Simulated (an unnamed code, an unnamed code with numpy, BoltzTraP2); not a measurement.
# Band extrema and thermoelectric coefficients of LiCl, part 2 of 3

How do electrons and holes move in LiCl? Find the band edges, their curvature and the transport coefficients against doping.

unnamed code; DFT LDA, scalar-relativistic, plane waves, PAW.

So far, gap on the ground-state mesh (eV): step 2 (a first look on a coarse mesh) 5.52; step 3 (relaxing the structure) 5.86; step 5 (tighter thresholds) 5.86. The relaxed cell has a = 3.799, c = 6.038 Å (conventional setting).

## 6. Bands over the whole zone

Transport needs the bands over the whole zone. They are solved at fixed density on 18×18×10 points, with empty bands.

File input.yaml:

```yaml
crystal:
  lattice:
    - [3.7992126108, 0.0, 0.0]
    - [-1.8996063054, 3.2902146353, 0.0]
    - [0.0, 0.0, 6.0384026158]
  atoms:
    - { symbol: Li, position: [0.6666666667, 0.3333333333, 0.8789013455] }
    - { symbol: Li, position: [0.3333333333, 0.6666666667, 0.3789013455] }
    - { symbol: Cl, position: [0.6666666667, 0.3333333333, 0.4960996545] }
    - { symbol: Cl, position: [0.3333333333, 0.6666666667, 0.9960996545] }
kpoints:
  mp_grid: { grid: [9, 9, 4] }
  band_path:
    path:
      - [[0.0, 0.0, 0.0], [0.5, 0.0, 0.0], [0.33333333, 0.33333333, 0.0], [0.0, 0.0, 0.0], [0.0, 0.0, 0.5], [0.5, 0.0, 0.5], [0.33333333, 0.33333333, 0.5], [0.0, 0.0, 0.5]]
      - [[0.5, 0.0, 0.5], [0.5, 0.0, 0.0]]
      - [[0.33333333, 0.33333333, 0.5], [0.33333333, 0.33333333, 0.0]]
    npoints: 8
hamiltonian:
  xc: lda
scf:
  occupations: { method: gaussian, width: 0.01 }
  n_extra_bands: 10
output:
  eigenvalues: true
  boltztrap: { nscf_kmesh: [18, 18, 10] }
checkpoint:
  read: start.run
  write: ck
  compress: false
  write_wavefunctions: false
  write_every: 100000
```

Command:

```console
dft run input.yaml --threads 2 --pin off --max-ram 5120MiB --backend cpu --events-out ev --progress --plain --runs-dir out
```

Numbers of over 12 decimals in the logs are rounded to 6 here.

The program printed:

```text
[...]
Crystal: 4 atoms, lattice volume = 75.481 Å³
Basis set: ecut = 420 eV, 1461 PW (Γ)
Bands: 20, of which v1, the nominal top of the filled ones, is band 10 counted from 1 (9 counted from 0)
Symmetry: 12 space group operations
[...]
k-points: 36 of 324 (time reversal used)
[...]
SCF iter   2: F=-2498.817330 eV  HF=-2498.817330 eV  |F-HF|=9.09e-13  |Δ(HF+E_count)|=   7.74e-9  Δρ=1.18e-7  dr2=4.36e-12  ethr=1.00e-12  ⟨swp⟩=4.5  Hψ=2114  notcnv=0
SCF 1 converged in 2 iterations: F = -2498.817330 eV  dr2 = 4.36e-12
[...]
NSCF: frozen V_eff on 75 k-points
[...]
SCF converged after 2 iterations
Free energy (F): -2498.817330 eV
[...]
Internal energy: -2498.817330 eV  (E = F + TS)
E sigma→0 (E₀):  -2498.817330 eV
Fermi energy:    3.137062 eV
[...]
--- Band table (eV; the first three rows and the last of 36) ---
  k-point 0: bands = [... 6 lower, -0.3192, 0.0888, 0.0888, 0.2085, 6.0656, 8.2878, 9.8115, 9.8115, ... 6 higher]
  k-point 1: bands = [... 6 lower, -0.2619, -0.2506, 0.0266, 0.0266, 6.5199, 8.0879, 9.8219, 9.8219, ... 6 higher]
  k-point 2: bands = [... 6 lower, -0.1201, -0.1201, -0.1201, -0.1201, 7.4267, 7.4267, 10.0428, 10.0428, ... 6 higher]
  k-point 35: bands = [... 6 lower, -1.5658, -1.5658, -0.2977, -0.2977, 8.6398, 8.6398, 8.8398, 8.8398, ... 6 higher]
```

Run time: 11 s. Hardware: 2 threads of Intel Xeon Platinum 8259CL at 2.50GHz (Skylake/Cascade Lake), shared host; peak memory 0.46 GiB; 21 s of CPU time.

Electronic bands along the path, in eV, zero at the Fermi level of the run; v1 is the highest filled band, c1 the lowest empty one:

| point | v4 | v3 | v2 | v1 | c1 | c2 | c3 | c4 |
| --- | --- | --- | --- | --- | --- | --- | --- | --- |
| Γ | -3.46 | -3.05 | -3.05 | -2.93 | 2.93 | 5.15 | 6.67 | 6.67 |
| halfway | -3.93 | -3.81 | -3.20 | -3.17 | 4.04 | 5.75 | 6.13 | 7.21 |
| M | -4.34 | -4.09 | -3.67 | -3.38 | 4.59 | 4.69 | 6.08 | 7.07 |
| halfway | -4.41 | -4.10 | -3.79 | -3.64 | 4.55 | 5.40 | 6.22 | 7.45 |
| K | -4.41 | -4.14 | -3.92 | -3.92 | 4.33 | 6.32 | 7.02 | 7.02 |
| halfway | -4.24 | -3.72 | -3.41 | -3.25 | 4.43 | 5.64 | 6.51 | 6.62 |
| Γ | -3.46 | -3.05 | -3.05 | -2.93 | 2.93 | 5.15 | 6.67 | 6.67 |
| halfway | -3.40 | -3.39 | -3.11 | -3.11 | 3.38 | 4.95 | 6.68 | 6.68 |
| A | -3.26 | -3.26 | -3.26 | -3.26 | 4.29 | 4.29 | 6.91 | 6.91 |
| halfway | -3.66 | -3.66 | -3.52 | -3.52 | 4.46 | 4.46 | 6.64 | 6.64 |
| L | -3.76 | -3.76 | -3.65 | -3.65 | 4.09 | 4.09 | 6.73 | 6.73 |
| halfway | -4.20 | -4.20 | -3.48 | -3.48 | 4.61 | 4.61 | 6.59 | 6.59 |
| H | -4.70 | -4.70 | -3.44 | -3.44 | 5.50 | 5.50 | 5.70 | 5.70 |
| halfway | -3.83 | -3.83 | -3.52 | -3.52 | 4.63 | 4.63 | 6.51 | 6.51 |
| A | -3.26 | -3.26 | -3.26 | -3.26 | 4.29 | 4.29 | 6.91 | 6.91 |
| jump to L | -3.76 | -3.76 | -3.65 | -3.65 | 4.09 | 4.09 | 6.73 | 6.73 |
| halfway | -4.07 | -4.00 | -3.55 | -3.49 | 4.11 | 4.54 | 6.87 | 6.90 |
| M | -4.34 | -4.09 | -3.67 | -3.38 | 4.59 | 4.69 | 6.08 | 7.07 |
| jump to H | -4.70 | -4.70 | -3.44 | -3.44 | 5.50 | 5.50 | 5.70 | 5.70 |
| halfway | -4.62 | -4.32 | -3.64 | -3.64 | 4.78 | 6.07 | 6.07 | 6.24 |
| K | -4.41 | -4.14 | -3.92 | -3.92 | 4.33 | 6.32 | 7.02 | 7.02 |

The path shows a direct gap of 5.86 eV (valence top at Γ, conduction bottom at Γ).

## 7. Effective masses

The curvature is taken from levels at small steps around each extremum, in 13 directions and at two step lengths.

input.yaml, the sections that differ from step 6:

```yaml
kpoints:
  mp_grid: { grid: [9, 9, 4] }
output:
  eigenvalues: true
  eigenstates:
    kpoints:
      - [0.0, 0.0, 0.0]
      - [0.004837308, -0.002418654, 0.0]
      - [0.0, 0.004189231, 0.0]
      - [0.0, 0.0, 0.007688333]
      - [0.003420493, 0.001251987, 0.0]
      - [0.003420493, -0.00467248, 0.0]
      - [0.003420493, -0.001710247, 0.005436472]
      - [0.003420493, -0.001710247, -0.005436472]
      [... 98 more points cut here ...]
# crystal, hamiltonian, scf, checkpoint: as in step 6
```

The program printed:

```text
[...]
Crystal: 4 atoms, lattice volume = 75.481 Å³
Basis set: ecut = 420 eV, 1461 PW (Γ)
Bands: 20, of which v1, the nominal top of the filled ones, is band 10 counted from 1 (9 counted from 0)
Symmetry: 12 space group operations
[...]
k-points: 36 of 324 (time reversal used)
[...]
SCF iter   2: F=-2498.817330 eV  HF=-2498.817330 eV  |F-HF|=9.09e-13  |Δ(HF+E_count)|=   7.74e-9  Δρ=1.18e-7  dr2=4.36e-12  ethr=1.00e-12  ⟨swp⟩=4.5  Hψ=2114  notcnv=0
SCF 1 converged in 2 iterations: F = -2498.817330 eV  dr2 = 4.36e-12
[...]
SCF converged after 2 iterations
Free energy (F): -2498.817330 eV
[...]
Internal energy: -2498.817330 eV  (E = F + TS)
E sigma→0 (E₀):  -2498.817330 eV
Fermi energy:    3.137062 eV
[...]
--- Band table (eV; the first three rows and the last of 36) ---
  k-point 0: bands = [... 6 lower, -0.3192, 0.0888, 0.0888, 0.2085, 6.0656, 8.2878, 9.8115, 9.8115, ... 6 higher]
  k-point 1: bands = [... 6 lower, -0.2619, -0.2506, 0.0266, 0.0266, 6.5199, 8.0879, 9.8219, 9.8219, ... 6 higher]
  k-point 2: bands = [... 6 lower, -0.1201, -0.1201, -0.1201, -0.1201, 7.4267, 7.4267, 10.0428, 10.0428, ... 6 higher]
  k-point 35: bands = [... 6 lower, -1.5658, -1.5658, -0.2977, -0.2977, 8.6398, 8.6398, 8.8398, 8.8398, ... 6 higher]
```

Elapsed: 10 s, on 2 threads; peak memory 0.42 GiB.

Numbers from this step:

```
gap                             : 5.857 eV
least direct gap at the extrema : 5.857 eV
```

Principal masses from central differences at 0.008 and 0.03 1/Å; none where several bands meet, where no mass tensor could be fitted or where the gap at the point is too small for a parabola. Band extrema:

| band | point | k1 | k2 | k3 | valleys in the zone | degeneracy | E - E_VBM (eV) | direct gap there (eV) | m1 (m_e) | m2 (m_e) | m3 (m_e) | DOS mass of one valley (m_e) | conductivity mass (m_e) | non-parabolicity (1/eV) |
| --- | --- | --- | --- | --- | --- | --- | --- | --- | --- | --- | --- | --- | --- | --- |
| conduction | Γ | 0 | 0 | 0 | 1 | 1 | 5.857 | 5.857 | 0.505 | 0.511 | 0.511 | 0.509 | 0.509 | - |
| valence | Γ | 0 | 0 | 0 | 1 | 1 | 0 | 5.857 | 0.503 | 3.7 | 3.7 | 1.9 | 1.19 | - |

Cartesian directions of the cell. Directional masses, by row:

| band | point | branch from the edge | offset from the edge (eV) | m along 100 (m_e) | m along 010 (m_e) | m along 001 (m_e) | m along 110 (m_e) | m along 101 (m_e) | m along 011 (m_e) | m along 111 (m_e) |
| --- | --- | --- | --- | --- | --- | --- | --- | --- | --- | --- |
| conduction | Γ | 1 | 0 | 0.511 | 0.511 | 0.505 | 0.511 | 0.508 | 0.508 | 0.509 |
| valence | Γ | 1 | 0 | 3.64 | 3.64 | 0.5 | 3.64 | 0.889 | 0.889 | 1.19 |
| valence | Γ | 2 | 0.1197 | 5.46 | 5.51 | 3.91 | 5.48 | 4.56 | 4.57 | 4.84 |
| valence | Γ | 3 | 0.1197 | 0.627 | 0.626 | 3.91 | 0.626 | 1.07 | 1.07 | 0.862 |

Band alignment, in eV, zero at the valence-band maximum:

|  | energy (eV) |
| --- | --- |
| conduction Γ | 5.86 |
| valence Γ | 0.00 |
| valence Γ | -0.12 |
| valence Γ | -0.12 |

The refined gap is 5.857 eV, within a few meV of the value on the ground-state mesh.

## 8. Boltzmann transport at constant relaxation time

The bands are interpolated by star functions and summed on a fine mesh. With rigid bands and one relaxation time τ, the Seebeck coefficient is free of τ and the conductivities scale with it.

This step: DFT LDA, scalar-relativistic, plane waves, PAW (unnamed code with numpy post-processing).

This step gave:

- hole density-of-states mass at 300 K: 2.19 m_e, all valleys
- electron density-of-states mass at 300 K: 0.515 m_e, all valleys; rough where light
- gap used: 5.857 eV

Rigid bands, constant relaxation time; rows that the mesh does not resolve are left out; y agrees with x. Transport, by row, the first 40 of 48 rows:

| T (K) | doping (cm^-3, + holes) | mu - E_VBM (eV) | S x (uV/K) | S z (uV/K) | sigma/tau x (1/(Ω m s)) | sigma/tau z (1/(Ω m s)) | kappa_e/tau x (W/(m K s)) | kappa_e/tau z (W/(m K s)) | S² sigma/tau x (W/(m K² s)) | S² sigma/tau z (W/(m K² s)) | R_H, B along z (cm³/C) | Lorenz number (1e-8 V²/K²) | conductivity mass (m_e) | minority/majority carriers | mean S with tau ~ 1/DOS (uV/K) |
| --- | --- | --- | --- | --- | --- | --- | --- | --- | --- | --- | --- | --- | --- | --- | --- |
| 300 | -1.00e21 | 6.446 | -16.9 | -14.7 | 3.67e19 | 3.84e19 | 2.67e14 | 2.77e14 | 1.05e10 | 8.26e9 | -0.00624 | 2.42 | 0.756 | 4.30e-110 | -2.1 |
| 300 | -3.00e20 | 6.147 | -36.1 | -38.6 | 1.37e19 | 1.40e19 | 9.71e13 | 9.98e13 | 1.78e10 | 2.09e10 | -0.0208 | 2.37 | 0.614 | 1.50e-104 | -20 |
| 300 | -1.00e20 | 6 | -71.3 | -72.4 | 4.98e18 | 4.92e18 | 3.35e13 | 3.35e13 | 2.53e10 | 2.57e10 | -0.0625 | 2.25 | 0.568 | 1.30e-101 | -45.3 |
| 300 | -3.00e19 | 5.915 | -137.1 | -135.4 | 1.56e18 | 1.55e18 | 9.59e12 | 9.62e12 | 2.93e10 | 2.85e10 | -0.209 | 2.05 | 0.543 | 1.20e-99 | -98.6 |
| 300 | -1.00e19 | 5.869 | -216.8 | -214.3 | 5.28e17 | 5.30e17 | 3.06e12 | 3.07e12 | 2.48e10 | 2.44e10 | -0.626 | 1.93 | 0.533 | 2.10e-98 | -172 |
| 300 | -3.00e18 | 5.831 | -314.8 | -312 | 1.59e17 | 1.61e17 | 8.96e11 | 9.02e11 | 1.58e10 | 1.57e10 | -2.09 | 1.87 | 0.529 | 3.00e-97 | -267 |
| 300 | -1.00e18 | 5.801 | -407.7 | -404.8 | 5.31e16 | 5.38e16 | 2.96e11 | 2.98e11 | 8.83e9 | 8.81e9 | -6.26 | 1.86 | 0.528 | 2.90e-96 | -359.1 |
| 300 | -1.00e17 | 5.74 | -605.4 | -602.4 | 5.31e15 | 5.39e15 | 2.95e10 | 2.97e10 | 1.95e9 | 1.95e9 | -62.6 | 1.85 | 0.528 | 3.00e-94 | -556.3 |
| 300 | 1.00e17 | 0.1732 | 825.1 | 774.3 | 7.28e14 | 3.39e15 | 5.66e9 | 1.72e10 | 4.95e8 | 2.03e9 | 67.8 | 1.96 | 1.74 | 3.00e-94 | 719.8 |
| 300 | 1.00e18 | 0.1136 | 626.8 | 576 | 7.28e15 | 3.39e16 | 5.66e10 | 1.72e11 | 2.86e9 | 1.12e10 | 6.79 | 1.96 | 1.75 | 3.00e-96 | 521.5 |
| 300 | 3.00e18 | 0.085 | 532.4 | 481.6 | 2.18e16 | 1.01e17 | 1.70e11 | 5.15e11 | 6.19e9 | 2.35e10 | 2.26 | 1.97 | 1.75 | 3.30e-97 | 427.1 |
| 300 | 1.00e19 | 0.0532 | 429.8 | 378.9 | 7.28e16 | 3.35e17 | 5.69e11 | 1.71e12 | 1.34e10 | 4.81e10 | 0.68 | 1.98 | 1.76 | 2.90e-98 | 324.5 |
| 300 | 3.00e19 | 0.0229 | 338.2 | 287.2 | 2.19e17 | 9.82e17 | 1.73e12 | 5.13e12 | 2.50e10 | 8.10e10 | 0.228 | 2.01 | 1.79 | 3.00e-99 | 233 |
| 300 | 1.00e20 | -0.0144 | 245.1 | 193.3 | 7.32e17 | 3.04e18 | 5.95e12 | 1.68e13 | 4.39e10 | 1.14e11 | 0.0697 | 2.13 | 1.88 | 2.10e-100 | 138.8 |
| 300 | 3.00e20 | -0.058 | 178 | 122.9 | 2.21e18 | 7.71e18 | 1.87e13 | 4.80e13 | 7.01e10 | 1.16e11 | 0.0249 | 2.35 | 2.09 | 1.30e-101 | 64.8 |
| 300 | 1.00e21 | -0.1224 | 131.8 | 78.9 | 7.71e18 | 1.79e19 | 5.93e13 | 1.28e14 | 1.34e11 | 1.12e11 | 0.00886 | 2.47 | 2.53 | 3.30e-103 | 15.1 |
| 600 | -1.00e21 | 6.439 | -33.8 | -31 | 3.63e19 | 3.78e19 | 5.15e14 | 5.34e14 | 4.14e10 | 3.63e10 | -0.00627 | 2.36 | 0.766 | 2.70e-55 | -5.5 |
| 600 | -3.00e20 | 6.138 | -70.6 | -73.8 | 1.34e19 | 1.38e19 | 1.78e14 | 1.83e14 | 6.69e10 | 7.52e10 | -0.0209 | 2.22 | 0.624 | 3.10e-52 | -40.5 |
| 600 | -1.00e20 | 5.984 | -128.9 | -131.4 | 4.84e18 | 4.84e18 | 5.93e13 | 6.06e13 | 8.04e10 | 8.36e10 | -0.0627 | 2.06 | 0.582 | 1.80e-50 | -89.9 |
| 600 | -3.00e19 | 5.881 | -214.7 | -215.7 | 1.50e18 | 1.50e18 | 1.72e13 | 1.76e13 | 6.94e10 | 6.96e10 | -0.209 | 1.93 | 0.563 | 4.40e-49 | -168.5 |
| 600 | -1.00e19 | 5.812 | -303.5 | -303.8 | 5.07e17 | 5.05e17 | 5.64e12 | 5.79e12 | 4.67e10 | 4.66e10 | -0.627 | 1.87 | 0.557 | 5.00e-48 | -254.3 |
| 600 | -3.00e18 | 5.745 | -405.1 | -405.1 | 1.53e17 | 1.52e17 | 1.68e12 | 1.73e12 | 2.50e10 | 2.50e10 | -2.09 | 1.85 | 0.554 | 6.10e-47 | -354.7 |
| 600 | -1.00e18 | 5.687 | -499.2 | -499.1 | 5.09e16 | 5.09e16 | 5.59e11 | 5.74e11 | 1.27e10 | 1.27e10 | -6.27 | 1.85 | 0.554 | 5.60e-46 | -448.4 |
| 600 | -1.00e17 | 5.567 | -697.3 | -697.2 | 5.09e15 | 5.09e15 | 5.59e10 | 5.73e10 | 2.48e9 | 2.47e9 | -62.7 | 1.84 | 0.553 | 5.70e-44 | -646.4 |
| 600 | 1.00e17 | 0.419 | 981.2 | 904.6 | 7.67e14 | 2.08e15 | 1.20e10 | 2.51e10 | 7.39e8 | 1.70e9 | 79.3 | 2.27 | 2.34 | 5.70e-44 | 827.1 |
| 600 | 1.00e18 | 0.2999 | 782.8 | 706.2 | 7.67e15 | 2.08e16 | 1.20e11 | 2.51e11 | 4.70e9 | 1.04e10 | 7.93 | 2.27 | 2.34 | 5.70e-46 | 628.7 |
| 600 | 3.00e18 | 0.2431 | 688.3 | 611.7 | 2.30e16 | 6.22e16 | 3.60e11 | 7.53e11 | 1.09e10 | 2.33e10 | 2.64 | 2.27 | 2.34 | 6.30e-47 | 534.1 |
| 600 | 1.00e19 | 0.1805 | 584.9 | 508.4 | 7.68e16 | 2.07e17 | 1.20e12 | 2.51e12 | 2.63e10 | 5.34e10 | 0.794 | 2.27 | 2.35 | 5.70e-48 | 430.7 |
| 600 | 3.00e19 | 0.123 | 491.1 | 415 | 2.30e17 | 6.14e17 | 3.59e12 | 7.49e12 | 5.56e10 | 1.06e11 | 0.265 | 2.27 | 2.36 | 6.20e-49 | 337.1 |
| 600 | 1.00e20 | 0.0582 | 390.5 | 315.7 | 7.70e17 | 1.99e18 | 1.19e13 | 2.46e13 | 1.17e11 | 1.98e11 | 0.08 | 2.29 | 2.4 | 5.30e-50 | 237 |
| 600 | 3.00e20 | -0.0053 | 303.6 | 232.7 | 2.33e18 | 5.52e18 | 3.49e13 | 7.09e13 | 2.14e11 | 2.99e11 | 0.0271 | 2.3 | 2.49 | 5.20e-51 | 152.2 |
| 600 | 1.00e21 | -0.0863 | 217.9 | 160.2 | 7.90e18 | 1.53e19 | 1.10e14 | 2.09e14 | 3.75e11 | 3.92e11 | 0.0083 | 2.3 | 2.72 | 3.20e-52 | 79.7 |
| 900 | -1.00e21 | 6.428 | -51.1 | -50.4 | 3.56e19 | 3.70e19 | 7.39e14 | 8.00e14 | 9.28e10 | 9.39e10 | -0.0063 | 2.34 | 0.782 | 8.50e-37 | -10.7 |
| 900 | -3.00e20 | 6.123 | -101.5 | -104.2 | 1.30e19 | 1.35e19 | 2.45e14 | 2.51e14 | 1.34e11 | 1.46e11 | -0.021 | 2.08 | 0.641 | 1.40e-34 | -61.1 |
| 900 | -1.00e20 | 5.955 | -171.9 | -175.1 | 4.67e18 | 4.72e18 | 8.11e13 | 8.34e13 | 1.38e11 | 1.45e11 | -0.0629 | 1.94 | 0.601 | 3.70e-33 | -126 |
| 900 | -3.00e19 | 5.83 | -265 | -267.6 | 1.44e18 | 1.45e18 | 2.39e13 | 2.47e13 | 1.01e11 | 1.04e11 | -0.21 | 1.86 | 0.585 | 6.30e-32 | -215 |
| 900 | -1.00e19 | 5.735 | -356.4 | -358.6 | 4.85e17 | 4.87e17 | 7.93e12 | 8.19e12 | 6.16e10 | 6.27e10 | -0.629 | 1.83 | 0.58 | 6.40e-31 | -304.9 |
| 900 | -3.00e18 | 5.638 | -459 | -461.1 | 1.46e17 | 1.47e17 | 2.37e12 | 2.45e12 | 3.08e10 | 3.12e10 | -2.1 | 1.82 | 0.578 | 7.50e-30 | -406.8 |
| 900 | -1.00e18 | 5.551 | -553.3 | -555.3 | 4.87e16 | 4.89e16 | 7.90e11 | 8.16e11 | 1.49e10 | 1.51e10 | -6.29 | 1.82 | 0.578 | 6.80e-29 | -501 |
| 900 | -1.00e17 | 5.372 | -751.6 | -753.6 | 4.87e15 | 4.89e15 | 7.89e10 | 8.16e10 | 2.75e9 | 2.78e9 | -62.9 | 1.82 | 0.578 | 6.80e-27 | -699.2 |

Mean of the diagonal. The Seebeck coefficient by p-type doping:

| p-type doping (cm^-3) | 300 K (μV/K) | 600 K (μV/K) | 900 K (μV/K) |
| --- | --- | --- | --- |
| 1.0e17 | 808 | 956 | 1038 |
| 1.0e18 | 610 | 757 | 839 |
| 3.0e18 | 516 | 663 | 745 |
| 1.0e19 | 413 | 559 | 641 |
| 3.0e19 | 321 | 466 | 547 |
| 1.0e20 | 228 | 366 | 444 |
| 3.0e20 | 160 | 280 | 353 |
| 1.0e21 | 114 | 199 | 260 |

The density of states has structure finer than the step of the table below, so its rows give means over 0.5 eV, whole bins alone (the curve runs from -1.5 to 7.34 eV). Peaks (eV: height): -0.54: 11.8.

Density of states against energy, zero at the valence-band maximum; means over each step:

energy (eV), density of states (states/eV/cell) and a bar:
```
     -1.0        6.1 ########################
     -0.5        7.7 ##############################
      0.0        0.7 ###
      0.5        0.0 
      1.0        0.0 
      1.5        0.0 
      2.0        0.0 
      2.5        0.0 
      3.0        0.0 
      3.5        0.0 
      4.0        0.0 
      4.5        0.0 
      5.0        0.0 
      5.5        0.0 
      6.0        0.1 
      6.5        0.3 #
      7.0        1.5 ######
```

Settings: bands on 18×18×10 points, 1432 star functions (5 a point), sums on 108×108×60; no shift of the gap.

The thermal density-of-states mass of electrons, 0.52 mₑ, agrees with 0.51 mₑ from the curvature and the valley count.

(Continued in part 3 of 3.)

[Launcher and loader lines and one remark on files are left out of these logs.]

[Logs are printed without paths, hosts, clocks, repeated set-up lines and the standing remarks that a program may print on its own settings, such as how far it seeks lower states.]

[Hosts, paths, dates, database ids (printed as entryN), source tags and the programs' standing remarks are cut or masked in the printed files.]
